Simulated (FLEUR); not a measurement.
**Collinear magnetic orders of NdAs with FLEUR**

A self-consistent run ends on one state, which hangs on the start. Several orders of NdAs are started in FLEUR and their energies compared.

Main program and level: FLEUR MaX-R8.1; PBE with U = 6 eV on Nd f; all-electron FLAPW, Dirac cores, scalar-relativistic bands.

This is a report of a sequence of runs, with most program output left out.

## Step 1: Starting point

Symmetry: Fm-3m, No. 225, cubic system. Conventional cell: a = 5.958 Å, b = 5.958 Å, c = 5.958 Å, α = 90.00°, β = 90.00°, γ = 90.00°. Nearest to Nd lie 6 As at 2.98 Å. As has 6 Nd at 2.98 Å nearest. Farther neighbours are not listed.

## Step 2: Start 1: ferro +

The parallel start is the test of whether parallel moments hold. A Hubbard U acts on the open shell, since semilocal functionals spread its electrons too much.

The file n_mmp_mat seeds the f occupations with whole cubic orbitals by Hund's first rule, so that the U acts from the first pass. inpgen writes inp.xml from crystal.txt; cutoffs, mixing, functional, smearing and local orbitals are then set in the file. The k list default-1 (kpts.xml, not shown) is a Γ-centred 8×8×8 mesh; where the ranks do not divide the number of points, some are split in two of half the weight.

inp.xml reads:

```
<?xml version="1.0" encoding="UTF-8" standalone="no"?>
<fleurInput fleurInputVersion="0.39">
   <comment>
      NdAs
   </comment>
   <calculationSetup>
      <cutoffs Kmax="3.6" Gmax="10.8" GmaxXC="10.8" numbands="0"/>
      <scfLoop itmax="130" minDistance="0.0001" maxIterBroyd="15" imix="Anderson" alpha="0.05" precondParam="0.0" spinf="2.0" sdNocoIR="T"/>
      <coreElectrons ctail="T" frcor="F" kcrel="0" coretail_lmax="0"/>
      <xcFunctional name="pbe" relativisticCorrections="F"/>
      <magnetism jspins="2"/>
      <soc l_soc="F" theta="0.0" phi="0.0" spav="F"/>
      <expertModes spex="0" secvar="F"/>
      <geometryOptimization l_f="F" forcealpha="1.0" forcemix="BFGS" epsdisp="0.00001" epsforce="0.00001"/>
      <ldaU l_linMix="F" mixParam="0.05" spinf="1.0"/>
   </calculationSetup>
   <cell>
      <bzIntegration valenceElectrons="29.0" mode="hist" fermiSmearingEnergy="0.00183747">
         <kPointListSelection listName="default-1"/>
         <xi:include xmlns:xi="http://www.w3.org/2001/XInclude" href="kpts.xml"> </xi:include>
      </bzIntegration>
      <xi:include xmlns:xi="http://www.w3.org/2001/XInclude" href="sym.xml"> </xi:include>
      <bulkLattice scale="1.0">
         <bravaisMatrix>
            <row-1>    0.0000000000000000     5.6294941251833999     5.6294941251833999</row-1>
            <row-2>    5.6294941251833999     0.0000000000000000     5.6294941251833999</row-2>
            <row-3>    5.6294941251833999     5.6294941251833999     0.0000000000000000</row-3>
         </bravaisMatrix>
      </bulkLattice>
   </cell>
   <atomSpecies>
      <species name="Neodymium 3.001" element="Nd" atomicNumber="60">
         <mtSphere radius="2.74" gridPoints="905" logIncrement="0.015"/>
         <atomicCutoffs lmax="10" lnonsphr="8"/>
         <electronConfig flipSpins="F">
            <coreConfig>(1s1/2) (2s1/2) (2p1/2) (2p3/2) (3s1/2) (3p1/2) (3p3/2) (4s1/2) (3d3/2) (3d5/2) (4p1/2) (4p3/2) (4d3/2) (4d5/2)</coreConfig>
            <valenceConfig>(5s1/2) (5p1/2) (5p3/2) (6s1/2) (4f5/2) (4f7/2)</valenceConfig>
            <stateOccupation state="(4f5/2)" spinUp="1.2147857142857" spinDown="0.4995"/>
            <stateOccupation state="(4f7/2)" spinUp="2.2857142857143" spinDown="0.0"/>
         </electronConfig>
         <energyParameters s="6" p="6" d="5" f="4"/>
         <ldaU l="3" U="6.0" J="0.0" l_amf="F"/>
         <lo type="SCLO" l="0" n="5" eDeriv="0"/>
         <lo type="SCLO" l="1" n="5" eDeriv="0"/>
      </species>
      <species name="Arsenic (As)" element="As" atomicNumber="33">
         <mtSphere radius="2.74" gridPoints="905" logIncrement="0.014"/>
         <atomicCutoffs lmax="10" lnonsphr="8"/>
         <electronConfig flipSpins="F">
            <coreConfig>(1s1/2) (2s1/2) (2p1/2) (2p3/2) (3s1/2) (3p1/2) (3p3/2)</coreConfig>
            <valenceConfig>(4s1/2) (3d3/2) (3d5/2) (4p1/2) (4p3/2)</valenceConfig>
            <stateOccupation state="(4p1/2)" spinUp="0.500000" spinDown="0.500000"/>
            <stateOccupation state="(4p3/2)" spinUp="1.000000" spinDown="1.000000"/>
         </electronConfig>
         <energyParameters s="4" p="4" d="3" f="4"/>
      </species>
   </atomSpecies>
   <atomGroups>
      <atomGroup species="Neodymium 3.001">
         <relPos label="                   1">.0000000000 .0000000000 .0000000000</relPos>
         <force calculate="T" relaxXYZ="TTT"/>
      </atomGroup>
      <atomGroup species="Arsenic (As)">
         <relPos label="                   2">1.000/2.000 1.000/2.000 1.000/2.000</relPos>
         <force calculate="T" relaxXYZ="TTT"/>
      </atomGroup>
   </atomGroups>
   <output dos="F" band="F" slice="F">
      <bandDOS minEnergy="-.5*Htr" maxEnergy="0.5*Htr" sigma="0.015" storeEVData="T"/>
      <plotting iplot="0" polar="F">
         <plot TwoD="T" vec1="  1.0  0.0  0.0" vec2="  0.0  1.0  0.0" vec3="  0.0  0.0  1.0" zero="  0.0  0.0  0.0" file="plot"/>
      </plotting>
      <moessbauerParams electricFieldGradient="F" isomerShift="F" coreHyperfine="F" valenceHyperfine="F"/>
   </output>
</fleurInput>
```

crystal.txt reads:

```
NdAs
&input film=F cartesian=F /
0.00000000000  2.97900000000  2.97900000000
2.97900000000  0.00000000000  2.97900000000
2.97900000000  2.97900000000  0.00000000000
1.8897261246
1.0 1.0 1.0

2
60 0.00000000000  0.00000000000  0.00000000000 : 3.001
33 0.50000000000  0.50000000000  0.50000000000

&kpt div1=8 div2=8 div3=8 gamma=T /
```

The run is started by

```console
$ OMP_NUM_THREADS=1 inpgen -f crystal.txt > inpgen.log  # inp.xml is then edited as shown
$ OMP_NUM_THREADS=1 mpirun -n 4 fleur_MPI > fleur.log
```

Elapsed: 20 s, on 4 MPI ranks of Arm Neoverse V2, shared host; peak memory 0.24 GiB.

Read from the output:

| Property | Result |
| --- | --- |
| free energy | -323577.0644 eV |
| program's band gap on this mesh (in a metal only a level spacing) | 0.07850 eV |
| magnetization | 3.012 μB |
| final state | ferromagnetic, with opposed induced moments |
| largest moment | 3.027 μB |

After 24 cycles the largest moment stands at 3.03 μB.

## Step 3: Run 2 (antiferro q=(0,0,1/2) +-)

An opposed order shows whether neighbours prefer unlike signs.

This order needs a doubled cell of 4 atoms. The mesh is halved along the doubled vector, so that both cells sample the same points. The k list default-1 (kpts.xml, not shown) is a Γ-centred 8×8×4 mesh.

inp.xml: that of step 2 with these lines changed.

```diff
@@ -17,3 +17,3 @@
    <cell>
-      <bzIntegration valenceElectrons="29.0" mode="hist" fermiSmearingEnergy="0.00183747">
+      <bzIntegration valenceElectrons="58.0" mode="hist" fermiSmearingEnergy="0.00183747">
          <kPointListSelection listName="default-1"/>
@@ -26,3 +26,3 @@
             <row-2>    5.6294941251833999     0.0000000000000000     5.6294941251833999</row-2>
-            <row-3>    5.6294941251833999     5.6294941251833999     0.0000000000000000</row-3>
+            <row-3>   11.2589882503667997    11.2589882503667997     0.0000000000000000</row-3>
          </bravaisMatrix>
@@ -39,2 +39,16 @@
             <stateOccupation state="(4f7/2)" spinUp="2.2857142857143" spinDown="0.0"/>
+         </electronConfig>
+         <energyParameters s="6" p="6" d="5" f="4"/>
+         <ldaU l="3" U="6.0" J="0.0" l_amf="F"/>
+         <lo type="SCLO" l="0" n="5" eDeriv="0"/>
+         <lo type="SCLO" l="1" n="5" eDeriv="0"/>
+      </species>
+      <species name="Neodymium -3.001" element="Nd" atomicNumber="60">
+         <mtSphere radius="2.74" gridPoints="905" logIncrement="0.015"/>
+         <atomicCutoffs lmax="10" lnonsphr="8"/>
+         <electronConfig flipSpins="F">
+            <coreConfig>(1s1/2) (2s1/2) (2p1/2) (2p3/2) (3s1/2) (3p1/2) (3p3/2) (4s1/2) (3d3/2) (3d5/2) (4p1/2) (4p3/2) (4d3/2) (4d5/2)</coreConfig>
+            <valenceConfig>(5s1/2) (5p1/2) (5p3/2) (6s1/2) (4f5/2) (4f7/2)</valenceConfig>
+            <stateOccupation state="(4f5/2)" spinUp="0.4995" spinDown="1.2147857142857"/>
+            <stateOccupation state="(4f7/2)" spinUp="0.0" spinDown="2.2857142857143"/>
          </electronConfig>
@@ -62,4 +76,9 @@
       </atomGroup>
+      <atomGroup species="Neodymium -3.001">
+         <relPos label="                   2">.0000000000 .0000000000 1.000/2.000</relPos>
+         <force calculate="T" relaxXYZ="TTT"/>
+      </atomGroup>
       <atomGroup species="Arsenic (As)">
-         <relPos label="                   2">1.000/2.000 1.000/2.000 1.000/2.000</relPos>
+         <relPos label="                   3">1.000/2.000 1.000/2.000 1.000/4.000</relPos>
+         <relPos label="                   4">1.000/2.000 1.000/2.000 -1.000/4.000</relPos>
          <force calculate="T" relaxXYZ="TTT"/>
```

crystal.txt reads:

```
NdAs
&input film=F cartesian=F /
0.00000000000  2.97900000000  2.97900000000
2.97900000000  0.00000000000  2.97900000000
5.95800000000  5.95800000000  0.00000000000
1.8897261246
1.0 1.0 1.0

4
60 0.00000000000  0.00000000000  0.00000000000 : 3.001
60 0.00000000000  0.00000000000  0.50000000000 : -3.001
33 0.50000000000  0.50000000000  0.25000000000
33 0.50000000000  0.50000000000  0.75000000000

&kpt div1=8 div2=8 div3=4 gamma=T /
```

The job ended after 3.3 min (4 MPI ranks; peak memory 0.53 GiB).

Spin moment in the muffin-tin sphere by atom:

```csv
atom,spin moment in the muffin-tin sphere (μB)
Nd1,3.05
Nd2,-3.05
As3,0.00
As4,0.00
```

Numbers from this step:

| Quantity | Value |
| --- | --- |
| free energy | -647154.1355 eV |
| program's band gap on this mesh (in a metal only a level spacing) | 0.05683 eV |
| magnetization | 0 μB |
| final state | antiferromagnetic |

It lies 3.32 meV a seeded atom under the first start, and its largest moment is 3.05 μB against 3.03 μB.

## Step 4: Order 3, typed as antiferro q=(0,1/2,1/2) +-

Reversing part of the moments tests the sign of the couplings between them.

The cell is doubled to 4 atoms to hold this order. The mesh is halved along the doubled vector, so that both cells sample the same points. The k list default-1 (kpts.xml, not shown) is a Γ-centred 8×4×8 mesh.

inp.xml: that of step 3 with these lines changed.

```diff
@@ -25,4 +25,4 @@
             <row-1>    0.0000000000000000     5.6294941251833999     5.6294941251833999</row-1>
-            <row-2>    5.6294941251833999     0.0000000000000000     5.6294941251833999</row-2>
-            <row-3>   11.2589882503667997    11.2589882503667997     0.0000000000000000</row-3>
+            <row-2>   11.2589882503667997     0.0000000000000000    11.2589882503667997</row-2>
+            <row-3>   11.2589882503667997     5.6294941251833999     5.6294941251833999</row-3>
          </bravaisMatrix>
@@ -77,3 +77,3 @@
       <atomGroup species="Neodymium -3.001">
-         <relPos label="                   2">.0000000000 .0000000000 1.000/2.000</relPos>
+         <relPos label="                   2">.0000000000 1.000/2.000 .0000000000</relPos>
          <force calculate="T" relaxXYZ="TTT"/>
@@ -81,4 +81,7 @@
       <atomGroup species="Arsenic (As)">
-         <relPos label="                   3">1.000/2.000 1.000/2.000 1.000/4.000</relPos>
-         <relPos label="                   4">1.000/2.000 1.000/2.000 -1.000/4.000</relPos>
+         <relPos label="                   3">1.000/2.000 .0000000000 1.000/2.000</relPos>
+         <force calculate="T" relaxXYZ="TTT"/>
+      </atomGroup>
+      <atomGroup species="Arsenic (As)">
+         <relPos label="                   4">1.000/2.000 1.000/2.000 1.000/2.000</relPos>
          <force calculate="T" relaxXYZ="TTT"/>
```

crystal.txt reads:

```
NdAs
&input film=F cartesian=F /
0.00000000000  2.97900000000  2.97900000000
5.95800000000  0.00000000000  5.95800000000
5.95800000000  2.97900000000  2.97900000000
1.8897261246
1.0 1.0 1.0

4
60 0.00000000000  0.00000000000  0.00000000000 : 3.001
60 0.00000000000  0.50000000000  0.00000000000 : -3.001
33 0.50000000000  0.00000000000  0.50000000000
33 0.50000000000  0.50000000000  0.50000000000

&kpt div1=8 div2=4 div3=8 gamma=T /
```

Elapsed: 3.3 min, on 4 MPI ranks; peak memory 0.53 GiB.

Spin moment in the muffin-tin sphere by atom:

```csv
atom,spin moment in the muffin-tin sphere (μB)
Nd1,3.04
Nd2,-3.04
As3,0.02
As4,-0.02
```

This step gave:

| Quantity | Value |
| --- | --- |
| free energy | -647154.1326 eV |
| program's band gap on this mesh (in a metal only a level spacing) | 0.05825 eV |
| magnetization | 0 μB |
| final state | antiferromagnetic |

It lies 1.88 meV a seeded atom under the first start, and its largest moment is 3.04 μB against 3.03 μB.

## Step 5: Another try

A slip in the input shows what the program catches and what it lets pass.

inp.xml: that of step 2 with these lines changed.

```diff
@@ -7,3 +7,3 @@
       <cutoffs Kmax="3.6" Gmax="10.8" GmaxXC="10.8" numbands="0"/>
-      <scfLoop itmax="130" minDistance="0.0001" maxIterBroyd="15" imix="Anderson" alpha="0.05" precondParam="0.0" spinf="2.0" sdNocoIR="T"/>
+      <scfLoop itmax="50" minDistance="0.0001" maxIterBroyd="15" imix="Anderson" alpha="0.05" precondParam="0.0" spinf="2.0" sdNocoIR="T"/>
       <coreElectrons ctail="T" frcor="F" kcrel="0" coretail_lmax="0"/>
@@ -17,3 +17,3 @@
    <cell>
-      <bzIntegration valenceElectrons="29.0" mode="hist" fermiSmearingEnergy="0.00183747">
+      <bzIntegration valenceElectrons="27.0" mode="hist" fermiSmearingEnergy="0.00183747">
          <kPointListSelection listName="default-1"/>
```

crystal.txt is that of step 2.

The job ended after 3.1 s (4 MPI ranks; peak memory 0.18 GiB).

The run ended with an error.

The program's message: “Starting density not charge neutral”

The fault in the input: two valence electrons too few.

valenceElectrons must match the valence configurations of all atoms.

## Step 6: Ranking

Free energies are divided by the number of seeded atoms, so that cells of unlike size compare. Wavevectors q in the names are fractions of the primitive cell's reciprocal vectors.

Orders:

```csv
start,final state,typed order kept,energy over the lowest (meV a seeded atom),largest sphere moment (μB),net moment (μB a primitive cell),mesh matched,CPU time (s)
ferro +,"ferromagnetic, with opposed induced moments",yes,3.324,3.027,3.012,yes,79.01
"antiferro q=(0,0,1/2) +-",antiferromagnetic,yes,0,3.05,0,yes,787
"antiferro q=(0,1/2,1/2) +-",antiferromagnetic,yes,1.444,3.04,0,yes,790.3
```

## Step 7: Spin–orbit coupling, moments along [001]

Spin–orbit coupling ties the spins to the lattice and lets orbital moments form.

A new self-consistent run of the start antiferro q=(0,0,1/2) +-, with the moments along z. Here n_mmp_mat seeds f states of whole m by Hund's three rules. The k list default-1 (kpts.xml, not shown) is a Γ-centred 8×8×4 mesh.

inp.xml: that of step 2 with these lines changed.

```diff
@@ -6,3 +6,3 @@
    <calculationSetup>
-      <cutoffs Kmax="3.6" Gmax="10.8" GmaxXC="10.8" numbands="0"/>
+      <cutoffs Kmax="3.6" Gmax="10.8" GmaxXC="10.8" numbands="138"/>
       <scfLoop itmax="130" minDistance="0.0001" maxIterBroyd="15" imix="Anderson" alpha="0.05" precondParam="0.0" spinf="2.0" sdNocoIR="T"/>
@@ -11,3 +11,3 @@
       <magnetism jspins="2"/>
-      <soc l_soc="F" theta="0.0" phi="0.0" spav="F"/>
+      <soc l_soc="T" theta="0.0" phi="0.0" spav="F"/>
       <expertModes spex="0" secvar="F"/>
@@ -17,3 +17,3 @@
    <cell>
-      <bzIntegration valenceElectrons="29.0" mode="hist" fermiSmearingEnergy="0.00183747">
+      <bzIntegration valenceElectrons="58.0" mode="hist" fermiSmearingEnergy="0.00183747">
          <kPointListSelection listName="default-1"/>
@@ -26,3 +26,3 @@
             <row-2>    5.6294941251833999     0.0000000000000000     5.6294941251833999</row-2>
-            <row-3>    5.6294941251833999     5.6294941251833999     0.0000000000000000</row-3>
+            <row-3>   11.2589882503667997    11.2589882503667997     0.0000000000000000</row-3>
          </bravaisMatrix>
@@ -39,2 +39,16 @@
             <stateOccupation state="(4f7/2)" spinUp="2.2857142857143" spinDown="0.0"/>
+         </electronConfig>
+         <energyParameters s="6" p="6" d="5" f="4"/>
+         <ldaU l="3" U="6.0" J="0.0" l_amf="F"/>
+         <lo type="SCLO" l="0" n="5" eDeriv="0"/>
+         <lo type="SCLO" l="1" n="5" eDeriv="0"/>
+      </species>
+      <species name="Neodymium -3.001" element="Nd" atomicNumber="60">
+         <mtSphere radius="2.74" gridPoints="905" logIncrement="0.015"/>
+         <atomicCutoffs lmax="10" lnonsphr="8"/>
+         <electronConfig flipSpins="F">
+            <coreConfig>(1s1/2) (2s1/2) (2p1/2) (2p3/2) (3s1/2) (3p1/2) (3p3/2) (4s1/2) (3d3/2) (3d5/2) (4p1/2) (4p3/2) (4d3/2) (4d5/2)</coreConfig>
+            <valenceConfig>(5s1/2) (5p1/2) (5p3/2) (6s1/2) (4f5/2) (4f7/2)</valenceConfig>
+            <stateOccupation state="(4f5/2)" spinUp="0.4995" spinDown="1.2147857142857"/>
+            <stateOccupation state="(4f7/2)" spinUp="0.0" spinDown="2.2857142857143"/>
          </electronConfig>
@@ -62,4 +76,9 @@
       </atomGroup>
+      <atomGroup species="Neodymium -3.001">
+         <relPos label="                   2">.0000000000 .0000000000 1.000/2.000</relPos>
+         <force calculate="T" relaxXYZ="TTT"/>
+      </atomGroup>
       <atomGroup species="Arsenic (As)">
-         <relPos label="                   2">1.000/2.000 1.000/2.000 1.000/2.000</relPos>
+         <relPos label="                   3">1.000/2.000 1.000/2.000 1.000/4.000</relPos>
+         <relPos label="                   4">1.000/2.000 1.000/2.000 -1.000/4.000</relPos>
          <force calculate="T" relaxXYZ="TTT"/>
```

crystal.txt reads:

```
NdAs
&input film=F cartesian=F /
0.00000000000  2.97900000000  2.97900000000
2.97900000000  0.00000000000  2.97900000000
5.95800000000  5.95800000000  0.00000000000
1.8897261246
1.0 1.0 1.0

4
60 0.00000000000  0.00000000000  0.00000000000 : 3.001
60 0.00000000000  0.00000000000  0.50000000000 : -3.001
33 0.50000000000  0.50000000000  0.25000000000
33 0.50000000000  0.50000000000  0.75000000000

&soc 0.0000000 0.0000000 /
&kpt div1=8 div2=8 div3=4 gamma=T /
```

Run time: 21 min. Hardware: 4 MPI ranks; peak memory 1.3 GiB.

The run was cut off at its time limit.

After 33 cycles the density distance stands at 0.056 me/bohr³, still falling.

## Step 8: Summary of results

```
lowest state found       : antiferromagnetic (typed antiferro q=(0,0,1/2) +-)
largest site spin moment : 3.05 μB
next finished state      : antiferromagnetic, 1.44 meV a seeded atom higher
```

In words: The lowest state found is antiferromagnetic, reached from the start antiferro q=(0,0,1/2) +-, with moments up to 3.05 μB. The two lowest states lie so close that the mesh, the functional or spin–orbit coupling could swap them. The self-consistent run with spin–orbit coupling gave no result. This is the lowest of 3 finished starts, no proof of the ground state. Open f shells have many stationary orbital fillings, so the state need not be the lowest, and spin-only moments miss the orbital part.

[Logs and program files are shortened in this print: banners, set-up blocks, solver, clock and traceback lines can be left out without a mark of their own.]

[Logs are printed without paths, hosts, clocks, repeated set-up lines and the standing remarks that a program may print on its own settings, such as how far it seeks lower states.]

[Hosts, paths, dates, database ids (printed as entryN), source tags and the programs' standing remarks are cut or masked in the printed files.]

[Where a cell is said to come from a database of computed structures, the database is the Materials Project.]
